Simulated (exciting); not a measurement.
# BAsO4: the O K edge from the Bethe–Salpeter equation

How far do the exchange and direct terms reshape the O K edge of BAsO4?

Main program and level: exciting sodium; X-ray absorption, core-level Bethe-Salpeter equation, exchange and statically screened direct term, Tamm-Dancoff, all-electron LAPW+lo LDA.

This is a report of a sequence of runs, with most program output left out.

The database entry behind the starting cell is an old determination (1934), so it need not match the best structure at ambient conditions.

### Step 1. Set-up

The structure is tetragonal, space group I-4 (No. 82). Conventional cell: a = 4.458 Å, b = 4.458 Å, c = 6.796 Å, α = 90.00°, β = 90.00°, γ = 90.00°. Nearest to As lie 4 O at 1.66 Å. Nearest to O lie 1 B at 1.49 Å and 1 As at 1.66 Å. Nearest to B lie 4 O at 1.49 Å. Farther neighbours and most contacts between anions are not listed.

Structure file:

```cif
data_structure
_symmetry_space_group_name_H-M 'I-4'
_symmetry_Int_Tables_number 82
_cell_length_a 4.4580
_cell_length_b 4.4580
_cell_length_c 6.7960
_cell_angle_alpha 90.000
_cell_angle_beta 90.000
_cell_angle_gamma 90.000
_cell_volume 135.06
loop_
_atom_site_label
_atom_site_type_symbol
_atom_site_symmetry_multiplicity
_atom_site_Wyckoff_symbol
_atom_site_fract_x
_atom_site_fract_y
_atom_site_fract_z
_atom_site_occupancy
As1 As 2 a 0.00000 0.00000 0.00000 1
O1 O 8 g 0.24000 0.66000 0.36000 1
B1 B 2 c 0.00000 0.50000 0.25000 1
```

Differences between curves are given as r.m.s. difference over r.m.s. height.

### Step 2. Ground state

The species files are the program's own, with muffin-tin radii set in the input.

The input, input.xml:

```
<input>
  <title>BAsO4</title>
  <structure speciespath="." autormt="false" epslat="1.0e-5">
    <crystal>
      <basevect>-4.2121995310 4.2121995310 6.4212893703</basevect>
      <basevect>4.2121995310 -4.2121995310 6.4212893703</basevect>
      <basevect>4.2121995310 4.2121995310 -6.4212893703</basevect>
    </crystal>
    <species speciesfile="As.xml" rmt="1.765">
      <atom coord="0.0000000000 0.0000000000 0.0000000000"/>
    </species>
    <species speciesfile="O.xml" rmt="1.279">
      <atom coord="0.0200000000 0.6000000000 0.9000000000"/>
      <atom coord="0.8800000000 0.9800000000 0.5800000000"/>
      <atom coord="0.7000000000 0.1200000000 0.1000000000"/>
      <atom coord="0.4000000000 0.3000000000 0.4200000000"/>
    </species>
    <species speciesfile="B.xml" rmt="1.447">
      <atom coord="0.7500000000 0.2500000000 0.5000000000"/>
    </species>
  </structure>
  <groundstate do="fromscratch" xctype="LDA_PW" ngridk="4 4 4" rgkmax="7" gmaxvr="15" nempty="8" swidth="0.001" maxscl="100" epsengy="1e-5"/>
</input>
```

Started as:

```bash
> OMP_NUM_THREADS=1 mpirun -n 2 exciting
```

Elapsed: 6.6 min, on 2 MPI ranks of Arm Neoverse V2, shared host.

The mesh shows a gap of 5.02 eV. Core levels (Dirac, from the valence top):

| atom | level | energy (eV) |
| --- | --- | --- |
| As | 2s1/2 | -1478.0 |
| As | 2p1/2 | -1321.3 |
| As | 2p3/2 | -1284.8 |
| As | 3s1/2 | -184.0 |
| As | 3p1/2 | -131.4 |
| As | 3p3/2 | -126.3 |
| O | 1s1/2 | -500.1 |
| B | 1s1/2 | -170.5 |

### Step 3. A richer basis for the empty states

Each species file gets more local orbitals, built from u and its energy derivative at 0.15 Ha and u at 0.9 Ha.

input.xml is that of step 2.

The input, SPECIES.xml, added lines:

```
<lo l="L">  <!-- L = 0, 1, 2 -->
  <wf matchingOrder="0" trialEnergy="0.1500" searchE="false"/>
  <wf matchingOrder="1" trialEnergy="0.1500" searchE="false"/>
  <wf matchingOrder="0" trialEnergy="0.9000" searchE="false"/>
</lo>
```

Started as:

```bash
> OMP_NUM_THREADS=1 mpirun -n 2 exciting
```

The job ended after 7.1 min (2 MPI ranks).

Against the first ground state the total energy moves by -18 meV an atom and the gap by 0.01 eV.

### Step 4. Screening, kernels and BSE for O atom 2

The absorber has 1 B at 1.49 Å and 1 As at 1.66 Å (bent, 126°, site symmetry 1).

input.xml, as its differences from that of step 3:

```diff
@@ -21,3 +21,20 @@
   </structure>
-  <groundstate do="fromscratch" xctype="LDA_PW" ngridk="4 4 4" rgkmax="7" gmaxvr="15" nempty="8" swidth="0.001" maxscl="100" epsengy="1e-5"/>
+  <groundstate do="skip" xctype="LDA_PW" ngridk="4 4 4" rgkmax="7" gmaxvr="15" nempty="8" swidth="0.001" maxscl="100" epsengy="1e-5"/>
+  <xs xstype="BSE" ngridk="3 3 4" ngridq="3 3 4" vkloff="0.097 0.273 0.493" rgkmax="7" nempty="29" gqmax="3" lmaxapwwf="5" lmaxemat="2" broad="0.01654" tevout="true">
+    <energywindow intv="18.118 19.735" points="439"/>
+    <screening screentype="full" nempty="50"/>
+    <BSE xas="true" xasspecies="2" xasatom="1" xasedge="K" bsetype="singlet" nstlxas="1 25"/>
+    <qpointset>
+      <qpoint>0 0 0</qpoint>
+    </qpointset>
+    <plan>
+      <doonly task="xsgeneigvec"/>
+      <doonly task="writepmatxs"/>
+      <doonly task="scrgeneigvec"/>
+      <doonly task="scrwritepmat"/>
+      <doonly task="screen"/>
+      <doonly task="scrcoulint"/>
+      <doonly task="exccoulint"/>
+    </plan>
+  </xs>
 </input>
```

The input, input.xml for the last start (plan only):

```
  <plan>
    <doonly task="bse"/>
  </plan>
```

Started as:

```bash
> OMP_NUM_THREADS=1 mpirun -n 2 exciting
> OMP_NUM_THREADS=2 exciting
```

It took 24 min on 2 MPI ranks.

Wall time by task: xsgeneigvec 58 s, writepmatxs 7.1 s, scrgeneigvec 59 s, scrwritepmat 7.3 s, screen 11 min, scrcoulint 5 min, exccoulint 5.4 min, bse 5.9 s.

The O K spectrum of O atom 2 (energy from the Kohn–Sham onset, core level to the lowest empty state found on the meshes used, 505.00 eV; the ground-state mesh sets it, and the shifted mesh has its lowest transition 0.20 eV above it; Im ε scaled to the maximum of the singlet run; cut below the end of the band set):

| E (eV) | isotropic | ε ⊥ c | ε ∥ c |
| --- | --- | --- | --- |
| -6.5 | 0.02 | 0.02 | 0.02 |
| -6.0 | 0.03 | 0.03 | 0.03 |
| -5.5 | 0.04 | 0.04 | 0.03 |
| -5.0 | 0.05 | 0.05 | 0.05 |
| -4.5 | 0.07 | 0.07 | 0.07 |
| -4.0 | 0.12 | 0.12 | 0.11 |
| -3.5 | 0.24 | 0.24 | 0.23 |
| -3.0 | 0.64 | 0.65 | 0.61 |
| -2.5 | 0.90 | 0.91 | 0.86 |
| -2.0 | 0.36 | 0.37 | 0.35 |
| -1.5 | 0.20 | 0.20 | 0.21 |
| -1.0 | 0.21 | 0.20 | 0.22 |
| -0.5 | 0.32 | 0.31 | 0.36 |
| 0.0 | 0.45 | 0.42 | 0.52 |
| 0.5 | 0.58 | 0.51 | 0.72 |
| 1.0 | 0.69 | 0.63 | 0.81 |
| 1.5 | 0.49 | 0.52 | 0.44 |
| 2.0 | 0.61 | 0.68 | 0.47 |
| 2.5 | 0.58 | 0.66 | 0.41 |
| 3.0 | 0.53 | 0.62 | 0.33 |
| 3.5 | 0.55 | 0.66 | 0.33 |
| 4.0 | 0.57 | 0.67 | 0.35 |
| 4.5 | 0.62 | 0.64 | 0.58 |
| 5.0 | 0.71 | 0.66 | 0.82 |
| 5.5 | 0.66 | 0.63 | 0.72 |
| 6.0 | 0.54 | 0.55 | 0.52 |
| 6.5 | 0.47 | 0.50 | 0.42 |
| 7.0 | 0.40 | 0.42 | 0.36 |
| 7.5 | 0.33 | 0.34 | 0.31 |
| 8.0 | 0.28 | 0.28 | 0.27 |
| 8.5 | 0.24 | 0.23 | 0.26 |
| 9.0 | 0.21 | 0.20 | 0.23 |
| 9.5 | 0.19 | 0.17 | 0.21 |
| 10.0 | 0.17 | 0.15 | 0.21 |
| 10.5 | 0.16 | 0.13 | 0.21 |
| 11.0 | 0.17 | 0.14 | 0.24 |
| 11.5 | 0.18 | 0.15 | 0.26 |
| 12.0 | 0.19 | 0.14 | 0.28 |
| 12.5 | 0.16 | 0.12 | 0.22 |
| 13.0 | 0.14 | 0.13 | 0.16 |
| 13.5 | 0.14 | 0.13 | 0.15 |
| 14.0 | 0.14 | 0.13 | 0.15 |
| 14.5 | 0.15 | 0.16 | 0.14 |
| 15.0 | 0.14 | 0.15 | 0.11 |
| 15.5 | 0.15 | 0.16 | 0.12 |
| 16.0 | 0.14 | 0.16 | 0.11 |
| 16.5 | 0.13 | 0.14 | 0.11 |
| 17.0 | 0.13 | 0.13 | 0.12 |
| 17.5 | 0.12 | 0.13 | 0.11 |
| 18.0 | 0.14 | 0.15 | 0.12 |
| 18.5 | 0.13 | 0.14 | 0.10 |
| 19.0 | 0.12 | 0.13 | 0.10 |

Maxima (height): -2.7 eV (1.00), 0.8 eV (0.72), 2.1 eV (0.64), 3.8 eV (0.58), 5.1 eV (0.72), 11.8 eV (0.19) and 14.4 eV (0.15).

The Hamiltonian has 1800 rows. The lowest groups of eigenvalues and the brightest ones, on the scale above (the program counts from the shifted mesh's onset, 0.20 eV higher). Core spinors bring spin-forbidden partners, so dark means forbidden by spin or by symmetry, and the shifted mesh splits states that symmetry would keep together:

| energy (eV) | states within 10 meV | relative strength |
| --- | --- | --- |
| -2.735 | 1 | dark |
| -2.655 | 1 | 1.00 |
| -0.639 | 2 | 0.038 |
| -0.345 | 2 | 0.043 |
| -0.208 | 2 | 0.078 |
| -0.139 | 2 | 0.042 |
| 0.885 | 1 | 0.21 |
| 1.288 | 2 | 0.085 |
| 2.050 | 2 | 0.12 |
| 2.109 | 2 | 0.11 |
| 4.409 | 2 | 0.095 |
| 4.615 | 2 | 0.10 |

### Step 5. Independent particles

input.xml, as its differences from that of step 4:

```diff
@@ -25,3 +25,3 @@
     <screening screentype="full" nempty="50"/>
-    <BSE xas="true" xasspecies="2" xasatom="1" xasedge="K" bsetype="singlet" nstlxas="1 25"/>
+    <BSE xas="true" xasspecies="2" xasatom="1" xasedge="K" bsetype="IP" nstlxas="1 25"/>
     <qpointset>
@@ -30,9 +30,3 @@
     <plan>
-      <doonly task="xsgeneigvec"/>
-      <doonly task="writepmatxs"/>
-      <doonly task="scrgeneigvec"/>
-      <doonly task="scrwritepmat"/>
-      <doonly task="screen"/>
-      <doonly task="scrcoulint"/>
-      <doonly task="exccoulint"/>
+      <doonly task="bse"/>
     </plan>
```

Started as:

```bash
> OMP_NUM_THREADS=2 exciting
```

Run time: 1.5 s. Hardware: 2 threads.

Maxima (height): 1.3 eV (0.51), 4.0 eV (0.54), 8.5 eV (0.67), 9.8 eV (0.77) and 13.9 eV (0.34); 3 lower ones aren't listed. Against the singlet run the r.m.s. difference is 76 %. Moving the earlier curve by +4.0 eV leaves 33 %. The highest maximum lies at 9.8 eV (0.77), against -2.7 eV (1.00).

### Step 6. Exchange alone

input.xml, as its differences from that of step 5:

```diff
@@ -25,3 +25,3 @@
     <screening screentype="full" nempty="50"/>
-    <BSE xas="true" xasspecies="2" xasatom="1" xasedge="K" bsetype="IP" nstlxas="1 25"/>
+    <BSE xas="true" xasspecies="2" xasatom="1" xasedge="K" bsetype="RPA" nstlxas="1 25"/>
     <qpointset>
```

Started as:

```bash
> OMP_NUM_THREADS=2 exciting
```

Wall time 7.5 s (2 threads).

Maxima (height): 1.3 eV (0.49), 4.0 eV (0.53), 8.5 eV (0.65), 9.9 eV (0.77) and 14.0 eV (0.35); 3 lower ones aren't listed. The spectrum differs from the independent-particle run by 3 % r.m.s.

### Step 7. Direct term alone

input.xml, as its differences from that of step 6:

```diff
@@ -25,3 +25,3 @@
     <screening screentype="full" nempty="50"/>
-    <BSE xas="true" xasspecies="2" xasatom="1" xasedge="K" bsetype="RPA" nstlxas="1 25"/>
+    <BSE xas="true" xasspecies="2" xasatom="1" xasedge="K" bsetype="triplet" nstlxas="1 25"/>
     <qpointset>
```

Started as:

```bash
> OMP_NUM_THREADS=2 exciting
```

It took 7.5 s on 2 threads.

Maxima (height): -2.8 eV (1.02), 0.8 eV (0.74), 2.1 eV (0.66), 3.7 eV (0.58) and 5.0 eV (0.71); 1 lower ones aren't listed. Against the singlet run the r.m.s. difference is 6 %.

### Step 8. Broadening

Changed against the first singlet run: half width (eV) from 0.45 to 1.35.

input.xml, as its differences from that of step 7:

```diff
@@ -22,6 +22,6 @@
   <groundstate do="skip" xctype="LDA_PW" ngridk="4 4 4" rgkmax="7" gmaxvr="15" nempty="8" swidth="0.001" maxscl="100" epsengy="1e-5"/>
-  <xs xstype="BSE" ngridk="3 3 4" ngridq="3 3 4" vkloff="0.097 0.273 0.493" rgkmax="7" nempty="29" gqmax="3" lmaxapwwf="5" lmaxemat="2" broad="0.01654" tevout="true">
+  <xs xstype="BSE" ngridk="3 3 4" ngridq="3 3 4" vkloff="0.097 0.273 0.493" rgkmax="7" nempty="29" gqmax="3" lmaxapwwf="5" lmaxemat="2" broad="0.04961" tevout="true">
     <energywindow intv="18.118 19.735" points="439"/>
     <screening screentype="full" nempty="50"/>
-    <BSE xas="true" xasspecies="2" xasatom="1" xasedge="K" bsetype="triplet" nstlxas="1 25"/>
+    <BSE xas="true" xasspecies="2" xasatom="1" xasedge="K" bsetype="singlet" nstlxas="1 25"/>
     <qpointset>
```

Started as:

```bash
> OMP_NUM_THREADS=2 exciting
```

Wall time 7.5 s (2 threads).

Against the singlet run the r.m.s. difference is 27 %. The highest maximum lies at 4.9 eV (0.53), against -2.7 eV (1.00). Only the width of each line changes; the area stays. A table step wider than the lines misses their tops.

| E (eV) | first run | this run |
| --- | --- | --- |
| -11.0 | 0.01 | 0.02 |
| -10.0 | 0.01 | 0.02 |
| -9.0 | 0.01 | 0.03 |
| -8.0 | 0.01 | 0.04 |
| -7.0 | 0.02 | 0.05 |
| -6.0 | 0.03 | 0.08 |
| -5.0 | 0.05 | 0.12 |
| -4.0 | 0.12 | 0.21 |
| -3.0 | 0.64 | 0.38 |
| -2.0 | 0.36 | 0.38 |
| -1.0 | 0.21 | 0.34 |
| 0.0 | 0.45 | 0.42 |
| 1.0 | 0.69 | 0.49 |
| 2.0 | 0.61 | 0.51 |
| 3.0 | 0.53 | 0.51 |
| 4.0 | 0.57 | 0.52 |
| 5.0 | 0.71 | 0.53 |
| 6.0 | 0.54 | 0.47 |
| 7.0 | 0.40 | 0.38 |
| 8.0 | 0.28 | 0.30 |
| 9.0 | 0.21 | 0.24 |
| 10.0 | 0.17 | 0.20 |
| 11.0 | 0.17 | 0.19 |
| 12.0 | 0.19 | 0.18 |
| 13.0 | 0.14 | 0.16 |
| 14.0 | 0.14 | 0.15 |
| 15.0 | 0.14 | 0.14 |
| 16.0 | 0.14 | 0.14 |
| 17.0 | 0.13 | 0.13 |
| 18.0 | 0.14 | 0.12 |
| 19.0 | 0.12 | 0.11 |

### Step 9. Local-field cutoff

Changed against the first singlet run: cutoff of the kernels (bohr⁻¹) from 3 to 1.5.

input.xml, as its differences from that of step 8:

```diff
@@ -22,3 +22,3 @@
   <groundstate do="skip" xctype="LDA_PW" ngridk="4 4 4" rgkmax="7" gmaxvr="15" nempty="8" swidth="0.001" maxscl="100" epsengy="1e-5"/>
-  <xs xstype="BSE" ngridk="3 3 4" ngridq="3 3 4" vkloff="0.097 0.273 0.493" rgkmax="7" nempty="29" gqmax="3" lmaxapwwf="5" lmaxemat="2" broad="0.04961" tevout="true">
+  <xs xstype="BSE" ngridk="3 3 4" ngridq="3 3 4" vkloff="0.097 0.273 0.493" rgkmax="7" nempty="29" gqmax="1.5" lmaxapwwf="5" lmaxemat="2" broad="0.01654" tevout="true">
     <energywindow intv="18.118 19.735" points="439"/>
@@ -30,3 +30,6 @@
     <plan>
-      <doonly task="bse"/>
+      <doonly task="xsgeneigvec"/>
+      <doonly task="screen"/>
+      <doonly task="scrcoulint"/>
+      <doonly task="exccoulint"/>
     </plan>
```

Started as:

```bash
> OMP_NUM_THREADS=1 mpirun -n 2 exciting
```

Run time: 10 min. Hardware: 2 MPI ranks.

The run was cut off at its time limit.

### Step 10. Shipped basis

Changed against the first singlet run: added local orbitals (Ha) from 0.9 to none.

input.xml, as its differences from that of step 9:

```diff
@@ -22,4 +22,4 @@
   <groundstate do="skip" xctype="LDA_PW" ngridk="4 4 4" rgkmax="7" gmaxvr="15" nempty="8" swidth="0.001" maxscl="100" epsengy="1e-5"/>
-  <xs xstype="BSE" ngridk="3 3 4" ngridq="3 3 4" vkloff="0.097 0.273 0.493" rgkmax="7" nempty="29" gqmax="1.5" lmaxapwwf="5" lmaxemat="2" broad="0.01654" tevout="true">
-    <energywindow intv="18.118 19.735" points="439"/>
+  <xs xstype="BSE" ngridk="3 3 4" ngridq="3 3 4" vkloff="0.097 0.273 0.493" rgkmax="7" nempty="29" gqmax="3" lmaxapwwf="5" lmaxemat="2" broad="0.01654" tevout="true">
+    <energywindow intv="18.123 19.740" points="439"/>
     <screening screentype="full" nempty="50"/>
@@ -31,2 +31,5 @@
       <doonly task="xsgeneigvec"/>
+      <doonly task="writepmatxs"/>
+      <doonly task="scrgeneigvec"/>
+      <doonly task="scrwritepmat"/>
       <doonly task="screen"/>
```

Started as:

```bash
> OMP_NUM_THREADS=1 mpirun -n 2 exciting
```

Run time: 2.1 min. Hardware: 2 MPI ranks.

The run was cut off at its time limit.

### Step 11. The levels of theory side by side

| level | curve passes 0.15 (eV) | highest maximum (eV) | its height |
| --- | --- | --- | --- |
| IP | 0.4 | 9.8 | 0.77 |
| RPA | 0.4 | 9.9 | 0.77 |
| direct only | -3.9 | -2.8 | 1.02 |
| singlet | -3.8 | -2.7 | 1.00 |

| E (eV) | IP | RPA | direct only | singlet |
| --- | --- | --- | --- | --- |
| -6.0 | 0.01 | 0.01 | 0.03 | 0.03 |
| -5.0 | 0.01 | 0.01 | 0.05 | 0.05 |
| -4.0 | 0.01 | 0.01 | 0.13 | 0.12 |
| -3.0 | 0.01 | 0.01 | 0.77 | 0.64 |
| -2.0 | 0.02 | 0.02 | 0.32 | 0.36 |
| -1.0 | 0.04 | 0.03 | 0.21 | 0.21 |
| 0.0 | 0.10 | 0.09 | 0.48 | 0.45 |
| 1.0 | 0.40 | 0.36 | 0.69 | 0.69 |
| 2.0 | 0.26 | 0.27 | 0.63 | 0.61 |
| 3.0 | 0.28 | 0.27 | 0.53 | 0.53 |
| 4.0 | 0.54 | 0.52 | 0.57 | 0.57 |
| 5.0 | 0.38 | 0.39 | 0.71 | 0.71 |
| 6.0 | 0.34 | 0.34 | 0.52 | 0.54 |
| 7.0 | 0.39 | 0.38 | 0.38 | 0.40 |
| 8.0 | 0.60 | 0.58 | 0.27 | 0.28 |
| 9.0 | 0.67 | 0.65 | 0.21 | 0.21 |
| 10.0 | 0.75 | 0.77 | 0.16 | 0.17 |
| 11.0 | 0.46 | 0.49 | 0.17 | 0.17 |
| 12.0 | 0.30 | 0.31 | 0.18 | 0.19 |
| 13.0 | 0.30 | 0.31 | 0.14 | 0.14 |
| 14.0 | 0.34 | 0.35 | 0.14 | 0.14 |
| 15.0 | 0.24 | 0.25 | 0.14 | 0.14 |
| 16.0 | 0.24 | 0.25 | 0.14 | 0.14 |
| 17.0 | 0.25 | 0.26 | 0.12 | 0.13 |
| 18.0 | 0.22 | 0.23 | 0.13 | 0.14 |
| 19.0 | 0.22 | 0.23 | 0.12 | 0.12 |

### Step 12. What came out

* absorber and edge: O K, atom 2
* surroundings: 1 B at 1.49 Å and 1 As at 1.66 Å (bent, 126°, site symmetry 1)
* first bright state: -2.66 eV from the Kohn–Sham onset, on this mesh
* highest maximum: -2.7 eV
* cost of the BSE run: 24 min on 2 MPI ranks of Arm Neoverse V2, shared host; the last task ran on as many threads

In words: Is a core exciton bound? Yes on this mesh: the first bright state (over 5 % of the brightest) lies at -2.66 eV from the Kohn–Sham onset and at -2.85 eV from the lowest bare transition of its own mesh; weaker or dark states reach down to -2.74 eV. Changing the half width (eV) from 0.45 to 1.35 alters the spectrum by 27 % r.m.s. Exchange alone changes the independent-particle spectrum by 3 % r.m.s. Leaving exchange out of the full kernel changes the spectrum by 6 % r.m.s. Binding energies aren't converged on 36 k points, and fine structure above the first lines is partly noise of the mesh. The kernel cutoff is low for a compact core orbital, so the effect of exchange is a lower bound. The zero comes from the unshifted 4×4×4 ground-state mesh; it is exact only where the band minimum lies on that mesh. The Kohn–Sham onset, 505 eV, is no photon energy: the scale needs a rigid shift. Bands and screening come from semilocal DFT, whose small gap overscreens. Vibrations and energy-dependent lifetimes are left out. The structure is a published determination, not relaxed.

[Logs are printed without paths, hosts, clocks, repeated set-up lines and the standing remarks that a program may print on its own settings, such as how far it seeks lower states.]

[Hosts, paths, dates, database ids (printed as entryN), source tags and the programs' standing remarks are cut or masked in the printed files.]
